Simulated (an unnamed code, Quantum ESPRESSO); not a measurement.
# AlN (Fm-3m): what goes wrong in a phonon run

What do faulty inputs do to a phonon run on AlN (Fm-3m)?

Calculated with Quantum ESPRESSO 7.5; DFT LDA, scalar-relativistic, plane waves, GBRV ultrasoft pseudopotentials.

### 1. The structure

The structure is cubic, space group Fm-3m (No. 225). Conventional cell: a = 4.018 Å, b = 4.018 Å, c = 4.018 Å, α = 90.00°, β = 90.00°, γ = 90.00°. Al has 6 N at 2.01 Å nearest. Nearest to N lie 6 Al at 2.01 Å. Farther neighbours and most contacts between anions are not listed.

### 2. Self-consistent run for the response

The response is built on this ground state, so it is converged far tighter than an energy would need. With a gap, occupations are fixed, which also allows the response to an electric field.

Input file scf.in:

```
&CONTROL
  calculation = 'scf'
  prefix      = 'x'
  outdir      = './tmp'
  pseudo_dir  = './pseudo'
  tprnfor     = .true.
  tstress     = .true.
/
&SYSTEM
  ibrav       = 2
  celldm(1)   = 7.59208784
  nat         = 2
  ntyp        = 2
  ecutwfc     = 45.0
  ecutrho     = 270.0
  occupations = 'fixed'
  nbnd        = 6
/
&ELECTRONS
  conv_thr         = 1.0d-12
  mixing_beta      = 0.7
  electron_maxstep = 100
/
ATOMIC_SPECIES
 Al     26.9815  Al.upf
 N      14.0070  N.upf
ATOMIC_POSITIONS crystal
 Al     0.500000000   0.500000000   0.500000000
 N      0.000000000   0.000000000   0.000000000
K_POINTS automatic
 8 8 8 0 0 0
```

The run is started by

```sh
$ OMP_NUM_THREADS=1 mpirun -n 2 pw.x -nk 2 -in scf.in > scf.out
```

Log:

```text
[banners, grids, parts of the stress and lines that vanish by symmetry left out]
Program PWSCF v.7.5
     bravais-lattice index     =            2
     lattice parameter (alat)  =       7.5921  a.u.
[...]
kinetic-energy cutoff     =      45.0000  Ry
     charge density cutoff     =     270.0000  Ry
     scf convergence threshold =      1.0E-12
[...]
Exchange-correlation= SLA  PZ   NOGX NOGC
                           (   1   1   0   0   0   0   0)
[...]
48 Sym. Ops., with inversion, found
[...]
number of k points=    29
[...]
End of self-consistent calculation
[...]
highest occupied, lowest unoccupied level (ev):    11.1617   15.7312
!    total energy              =     -27.00791480 Ry
[...]
convergence has been achieved in  11 iterations
[...]
atom    1 type  1   force =     0.00000000    0.00000000    0.00000000
     atom    2 type  2   force =     0.00000000    0.00000000    0.00000000
     Total force =     0.000000     Total SCF correction =     0.000000
[...]
total   stress  (Ry/bohr**3)                   (kbar)     P=        0.33
[...]
XML data file, charge density, pseudopotentials, collected wavefunctions

   JOB DONE.
```

Wall time 1.7 s (2 MPI ranks of Arm Neoverse V2, shared host).

This step gave:

- volume per atom: 8.106 Å³
- pressure: 0.033 GPa
- gap on the k-mesh: 4.569 eV

The cell stands at 0.033 GPa, close enough for phonons.

### 3. Linear response on the mesh

Linear response treats each wavevector in the unit cell, with no supercell; the 4×4×4 mesh fixes the range of the force constants to be had.

Input file ph.in:

```
phonons
&INPUTPH
  prefix = 'x'
  outdir = './tmp'
  fildyn = 'x.dyn'
  tr2_ph = 1.0d-18
  epsil  = .true.
  ldisp  = .true.
  nq1    = 4
  nq2    = 4
  nq3    = 4
/
```

The run is started by

```sh
$ OMP_NUM_THREADS=1 mpirun -n 2 ph.x -nk 2 -in ph.in > ph.out
```

Log:

```text
[banners, grids, parts of the stress and lines that vanish by symmetry left out]
[banner, memory and clock lines left out]
Program PHONON v.7.5

[...]
Exchange-correlation= PZ
                           (   1   1   0   0   0   0   0)
[...]
(   8 q-points):
[...]
kinetic-energy cut-off    =      45.0000  Ry
     charge density cut-off    =     270.0000  Ry
     convergence threshold     =      1.0E-18
[...]
Exchange-correlation= PZ
                           (   1   1   0   0   0   0   0)
[...]
q = (   0.0000000   0.0000000   0.0000000 )
     49 Sym.Ops. (with q -> -q+G )
     G cutoff =  394.2089  (   8099 G-vectors)     FFT grid: ( 30, 30, 30)
     G cutoff =  262.8060  (   4477 G-vectors)  smooth grid: ( 24, 24, 24)
     number of k points=    29
[...]
Mode symmetry, O_h (m-3m)  point group:
[...]
Dielectric constant
[...]
End of electric fields calculation
          Dielectric constant in cartesian axis
          (       5.108838887      -0.000000000      -0.000000000 )
          (      -0.000000000       5.108838887       0.000000000 )
          (      -0.000000000       0.000000000       5.108838887 )
          Effective charges (d Force / dE) in cartesian axis without acoustic sum rule applied (asr)
           atom    1  Al    Mean Z*:        2.96004
      Ex  (        2.96004        0.00000       -0.00000 )
      Ey  (        0.00000        2.96004        0.00000 )
      Ez  (       -0.00000        0.00000        2.96004 )
           atom    2  N     Mean Z*:       -2.97292
      Ex  (       -2.97292        0.00000       -0.00000 )
      Ey  (        0.00000       -2.97292       -0.00000 )
      Ez  (       -0.00000       -0.00000       -2.97292 )
          Effective charges Sum: Mean:       -0.01288
[...]
Effective charges (d Force / dE) in cartesian axis with asr applied:
           atom    1  Al    Mean Z*:        2.96648
[...]
atom    2  N     Mean Z*:       -2.96648
[...]
Representation #   1 modes #   1   2   3
[...]
End of self-consistent calculation
     Convergence has been achieved
     Representation #   2 modes #   4   5   6
[...]
End of self-consistent calculation
     Convergence has been achieved
[...]
Dielectric constant in cartesian axis
          (       5.108838887      -0.000000000      -0.000000000 )
          (      -0.000000000       5.108838887       0.000000000 )
          (      -0.000000000       0.000000000       5.108838887 )
          Effective charges (d Force / dE) in cartesian axis without acoustic sum rule applied (asr)
           atom    1  Al    Mean Z*:        2.96004
      Ex  (        2.96004        0.00000       -0.00000 )
      Ey  (        0.00000        2.96004        0.00000 )
      Ez  (       -0.00000        0.00000        2.96004 )
           atom    2  N     Mean Z*:       -2.97292
      Ex  (       -2.97292        0.00000       -0.00000 )
      Ey  (        0.00000       -2.97292       -0.00000 )
      Ez  (       -0.00000       -0.00000       -2.97292 )
          Effective charges Sum: Mean:       -0.01288
[...]
Effective charges (d Force / dE) in cartesian axis with asr applied:
           atom    1  Al    Mean Z*:        2.96648
[...]
atom    2  N     Mean Z*:       -2.96648
[...]
Effective charges (d P / du) in cartesian axis
[...]
q = (    0.000000000   0.000000000   0.000000000 )
[...]
freq (    1) =      -0.192352 [THz] =      -6.416169 [cm-1]
     freq (    2) =      -0.192352 [THz] =      -6.416169 [cm-1]
     freq (    3) =      -0.192352 [THz] =      -6.416169 [cm-1]
     freq (    4) =      14.283985 [THz] =     476.462454 [cm-1]
     freq (    5) =      14.283985 [THz] =     476.462454 [cm-1]
     freq (    6) =      14.283985 [THz] =     476.462454 [cm-1]
[...]
Mode symmetry, O_h (m-3m)  point group:
     freq (   1-   3) =         -6.4  [cm-1]   --> T_1u G_15  G_4- I
     freq (   4-   6) =        476.5  [cm-1]   --> T_1u G_15  G_4- I
[...]
Mode symmetry, C_3v (3m)   point group:
[...]
Representation #   1 mode #   1
[...]
End of self-consistent calculation
     Convergence has been achieved
     Representation #   2 mode #   2
[...]
End of self-consistent calculation
     Convergence has been achieved
     Representation #   3 modes #   3   4
[...]
Convergence has been achieved
     Representation #   4 modes #   5   6
[...]
Convergence has been achieved
[...]
q = (   -0.250000000   0.250000000  -0.250000000 )
[...]
freq (    1) =       6.579127 [THz] =     219.456058 [cm-1]
     freq (    2) =       6.579127 [THz] =     219.456058 [cm-1]
     freq (    3) =      13.001772 [THz] =     433.692422 [cm-1]
     freq (    4) =      14.239375 [THz] =     474.974423 [cm-1]
     freq (    5) =      14.239375 [THz] =     474.974423 [cm-1]
     freq (    6) =      25.737168 [THz] =     858.499526 [cm-1]
[...]
Mode symmetry, C_3v (3m)   point group:
     freq (   1-   2) =        219.5  [cm-1]   --> E    L_3
     freq (   3-   3) =        433.7  [cm-1]   --> A_1  L_1
     freq (   4-   5) =        475.0  [cm-1]   --> E    L_3
     freq (   6-   6) =        858.5  [cm-1]   --> A_1  L_1
[...]
Mode symmetry, D_3d (-3m)  point group:
[...]
Representation #   1 mode #   1
[...]
Convergence has been achieved
     Representation #   2 modes #   2   3
[...]
Convergence has been achieved
     Representation #   3 mode #   4
[...]
Convergence has been achieved
     Representation #   4 modes #   5   6
[...]
Convergence has been achieved
[...]
q = (    0.500000000  -0.500000000   0.500000000 )
[...]
freq (    1) =       9.294360 [THz] =     310.026479 [cm-1]
     freq (    2) =       9.294360 [THz] =     310.026479 [cm-1]
[...]
Mode symmetry, D_3d (-3m)  point group:
     freq (   1-   2) =        310.0  [cm-1]   --> E_g  L_3
     freq (   3-   4) =        458.4  [cm-1]   --> E_u  L_3'
     freq (   5-   5) =        685.8  [cm-1]   --> A_1g L_1
     freq (   6-   6) =        761.7  [cm-1]   --> A_2u L_2'
[...]
Mode symmetry, C_4v (4mm)  point group:
[...]
Convergence has been achieved
[...]
Convergence has been achieved
[...]
Convergence has been achieved
[...]
Convergence has been achieved
[...]
q = (    0.000000000   0.500000000   0.000000000 )
[...]
Mode symmetry, C_4v (4mm)  point group:
     freq (   1-   2) =        272.3  [cm-1]   --> E    G_5 D_5
     freq (   3-   3) =        390.3  [cm-1]   --> A_1  G_1 D_1
     freq (   4-   5) =        532.9  [cm-1]   --> E    G_5 D_5
     freq (   6-   6) =        788.2  [cm-1]   --> A_1  G_1 D_1
[...]
Mode symmetry, C_s (m)     point group:
[...]
q = (    0.750000000  -0.250000000   0.750000000 )
[...]
Mode symmetry, C_s (m)     point group:
     freq (   1-   1) =        321.6  [cm-1]   --> A''
     freq (   2-   2) =        371.3  [cm-1]   --> A'
     freq (   3-   3) =        518.9  [cm-1]   --> A'
     freq (   4-   4) =        530.9  [cm-1]   --> A''
     freq (   5-   5) =        608.7  [cm-1]   --> A'
     freq (   6-   6) =        736.6  [cm-1]   --> A'
[...]
Mode symmetry, C_2v (mm2)  point group:
[...]
q = (    0.500000000   0.000000000   0.500000000 )
[...]
Mode symmetry, C_2v (mm2)  point group:
     freq (   1-   1) =        293.6  [cm-1]   --> B_1  D_3  S_3
     freq (   2-   2) =        377.4  [cm-1]   --> B_2  D_4  S_4
     freq (   3-   3) =        479.0  [cm-1]   --> B_1  D_3  S_3
     freq (   4-   4) =        510.5  [cm-1]   --> A_1  D_1  S_1
     freq (   5-   5) =        614.2  [cm-1]   --> B_2  D_4  S_4
     freq (   6-   6) =        764.2  [cm-1]   --> A_1  D_1  S_1
[...]
Mode symmetry, D_4h(4/mmm) point group:
[...]
Convergence has been achieved
[...]
Convergence has been achieved
[...]
Convergence has been achieved
[...]
Convergence has been achieved
[...]
q = (    0.000000000  -1.000000000   0.000000000 )
[...]
freq (    5) =      17.370270 [THz] =     579.409847 [cm-1]
     freq (    6) =      21.850052 [THz] =     728.839279 [cm-1]
[...]
Mode symmetry, D_4h(4/mmm) point group:
     freq (   1-   2) =        332.5  [cm-1]   --> E_u  X_5' M_5'
     freq (   3-   3) =        475.7  [cm-1]   --> A_2u X_4' M_4'
     freq (   4-   5) =        579.4  [cm-1]   --> E_u  X_5' M_5'
     freq (   6-   6) =        728.8  [cm-1]   --> A_2u X_4' M_4'
[...]
Mode symmetry, D_2d (-42m) point group:
[...]
Representation #   1 mode #   1
[...]
Convergence has been achieved
     Representation #   2 mode #   2
[...]
Convergence has been achieved
     Representation #   3 modes #   3   4
[...]
End of self-consistent calculation
     Convergence has been achieved
     Representation #   4 modes #   5   6
[...]
End of self-consistent calculation
     Convergence has been achieved
[...]
q = (   -0.500000000  -1.000000000   0.000000000 )
[...]
freq (    1) =      11.893717 [THz] =     396.731702 [cm-1]
     freq (    2) =      12.737342 [THz] =     424.872001 [cm-1]
     freq (    3) =      12.737342 [THz] =     424.872001 [cm-1]
     freq (    4) =      18.206620 [THz] =     607.307468 [cm-1]
     freq (    5) =      20.119394 [THz] =     671.110734 [cm-1]
     freq (    6) =      20.119394 [THz] =     671.110734 [cm-1]
[...]
Mode symmetry, D_2d (-42m) point group:
     freq (   1-   1) =        396.7  [cm-1]   --> A_1  X_1  W_1
     freq (   2-   3) =        424.9  [cm-1]   --> E    X_5  W_3
     freq (   4-   4) =        607.3  [cm-1]   --> B_2  X_3  W_2
     freq (   5-   6) =        671.1  [cm-1]   --> E    X_5  W_3
```

The job ended after 4.1 min (2 MPI ranks; 8.2 min of CPU time).

This step gave:

```
miss of the charge sum rule                                        : 0.01288 e
largest acoustic frequency at the zone centre before the sum rule  : -6.42 cm⁻¹
highest optical zone-centre mode (no LO-TO term)                   : 476.5 cm⁻¹
lowest optical zone-centre mode                                    : 476.5 cm⁻¹
mean high-frequency dielectric constant                            : 5.109
largest Born charge in size (third of the trace)                   : 2.973 e
lowest mode on the q mesh (acoustic ones at the zone centre apart) : 219.5 cm⁻¹
```

Frequencies (cm⁻¹) at each irreducible wavevector; negative means imaginary. Frequencies by wavevector:

| q (fractions) | star | mode 1 | mode 2 | mode 3 | mode 4 | mode 5 | mode 6 |
| --- | --- | --- | --- | --- | --- | --- | --- |
| 0 0 0 | 1 | -6.42 | -6.42 | -6.42 | 476.5 | 476.5 | 476.5 |
| 0 0 0.25 | 8 | 219.5 | 219.5 | 433.7 | 475 | 475 | 858.5 |
| 0 0 -0.5 | 4 | 310 | 310 | 458.4 | 458.4 | 685.8 | 761.7 |
| 0 0.25 0.25 | 6 | 272.3 | 272.3 | 390.3 | 532.9 | 532.9 | 788.2 |
| 0 0.25 -0.5 | 24 | 321.6 | 371.3 | 518.9 | 530.9 | 608.7 | 736.6 |
| 0 0.25 -0.25 | 12 | 293.6 | 377.4 | 479 | 510.5 | 614.2 | 764.1 |
| 0 -0.5 -0.5 | 3 | 332.5 | 332.5 | 475.7 | 579.4 | 579.4 | 728.8 |
| 0.25 -0.5 -0.25 | 6 | 396.7 | 424.9 | 424.9 | 607.3 | 671.1 | 671.1 |

Optical modes; normalised displacements of the dynamical-matrix file. Modes at Γ, with each element's share of the kinetic energy:

| mode | frequency (cm⁻¹) | symmetry | Al % | N % |
| --- | --- | --- | --- | --- |
| 1 | 476.5 | T1u | 34 | 66 |
| 2 | 476.5 | T1u | 34 | 66 |
| 3 | 476.5 | T1u | 34 | 66 |

Displacements in mode 2 (476.5 cm⁻¹), the largest set to 1:
```
Al1 -0.52  0.17 -0.22
N2   1.00 -0.33  0.43
```

Born charge (rows field, columns displacement), before the sum rule (e), principal values of the symmetric part by kind of site:

| atom | atoms with these values | low | middle | high | mean |
| --- | --- | --- | --- | --- | --- |
| Al1 | 1 | 2.96 | 2.96 | 2.96 | 2.96 |
| N2 | 1 | -2.97 | -2.97 | -2.97 | -2.97 |

In full for N2:

```
-2.97  0.00  0.00
 0.00 -2.97  0.00
 0.00  0.00 -2.97
```

High-frequency dielectric tensor:

```
5.11 0.00 0.00
0.00 5.11 0.00
0.00 0.00 5.11
```

The acoustic modes at Γ come out as far as 6.4 cm⁻¹ from zero, where they should vanish, a small numerical error; the Born charges miss their sum rule by 0.013 e, which is good.

### 4. Self-consistent run for the response: a cutoff typed in eV

A fault is put into the input on purpose.

scf.in: that of step 2 with these lines changed.

```diff
@@ -13,4 +13,4 @@
   ntyp        = 2
-  ecutwfc     = 45.0
-  ecutrho     = 270.0
+  ecutwfc     = 612
+  ecutrho     = 3672.0
   occupations = 'fixed'
@@ -19,5 +19,5 @@
 &ELECTRONS
-  conv_thr         = 1.0d-12
+  conv_thr         = 1.0d-10
   mixing_beta      = 0.7
-  electron_maxstep = 100
+  electron_maxstep = 60
 /
```

The run is started by

```sh
$ OMP_NUM_THREADS=1 mpirun -n 2 pw.x -nk 2 -in scf.in > scf.out
```

Log:

```text
[banners, grids, parts of the stress and lines that vanish by symmetry left out]
[banner, memory and clock lines left out]
Program PWSCF v.7.5

[...]
kinetic-energy cutoff     =     612.0000  Ry
     charge density cutoff     =    3672.0000  Ry
     scf convergence threshold =      1.0E-10
[...]
Exchange-correlation= SLA  PZ   NOGX NOGC
                           (   1   1   0   0   0   0   0)
[...]
48 Sym. Ops., with inversion, found
[...]
number of k points=    29
[...]
iteration # 18     ecut=   612.00 Ry     beta= 0.70
     Davidson diagonalization with overlap

[key lines of the parts left out:]
total energy              =     -27.00937697 Ry
```

Elapsed: 90 s, on 2 MPI ranks.

The estimated accuracy by cycle runs 6e+00, 4e+00, 4e-02, ..., 4e-08, 7e-08, 1e-07 eV.

The run was cut off at its time limit.

The fault: a cutoff typed in eV.

pw.x reads Rydberg, so the basis is 13.6 times higher in energy and about 50 times larger than meant.

### 5. Ground state: a meta-GGA with ultrasoft or PAW files

A fault is put into the input on purpose.

scf.in: that of step 4 with these lines changed.

```diff
@@ -13,4 +13,5 @@
   ntyp        = 2
-  ecutwfc     = 612
-  ecutrho     = 3672.0
+  ecutwfc     = 45.0
+  ecutrho     = 270.0
+  input_dft   = 'tpss'
   occupations = 'fixed'
```

Log:

```text
[banner, memory and clock lines left out]
Program PWSCF v.7.5

     IMPORTANT: XC functional enforced from input :
     Exchange-correlation= TPSS
                           (   0   0   0   0   0   1   0)
     Any further DFT definition will be discarded
     Please, verify this is what you really want

 %%%%%%%%%%%%%%%%%%%%%%%%%%%%%%%%%%%%%%%%%%%%%%%%%%%%%%%%%%%%%%%%%%%%%%%%%%%%%%
     Error in routine setup (1):
     Meta-GGA not implemented with USPP/PAW
 %%%%%%%%%%%%%%%%%%%%%%%%%%%%%%%%%%%%%%%%%%%%%%%%%%%%%%%%%%%%%%%%%%%%%%%%%%%%%%

     stopping ...
[abort message of the MPI launcher left out]
[abort message of the MPI launcher left out]

```

Run time: 0.56 s. Hardware: 2 MPI ranks.

The program refused the input: “Error in routine setup (1)”.

The fault: a meta-GGA with ultrasoft or PAW files.

pw.x runs meta-GGAs with norm-conserving files alone.

### 6. Results

- A cutoff typed in eV (pw.x): cut off at the time limit
- A meta-GGA with ultrasoft or PAW files (pw.x): refused: Error in routine setup (1)

An error message ends the chain for a meta-GGA with ultrasoft or PAW files. With a cutoff typed in eV the run met its time limit without a result.

[Host names and launcher messages were left out of these logs when they were recorded.]

[Logs are printed without paths, hosts, clocks, repeated set-up lines and the standing remarks that a program may print on its own settings, such as how far it seeks lower states.]

[Hosts, paths, dates, database ids (printed as entryN), source tags and the programs' standing remarks are cut or masked in the printed files.]
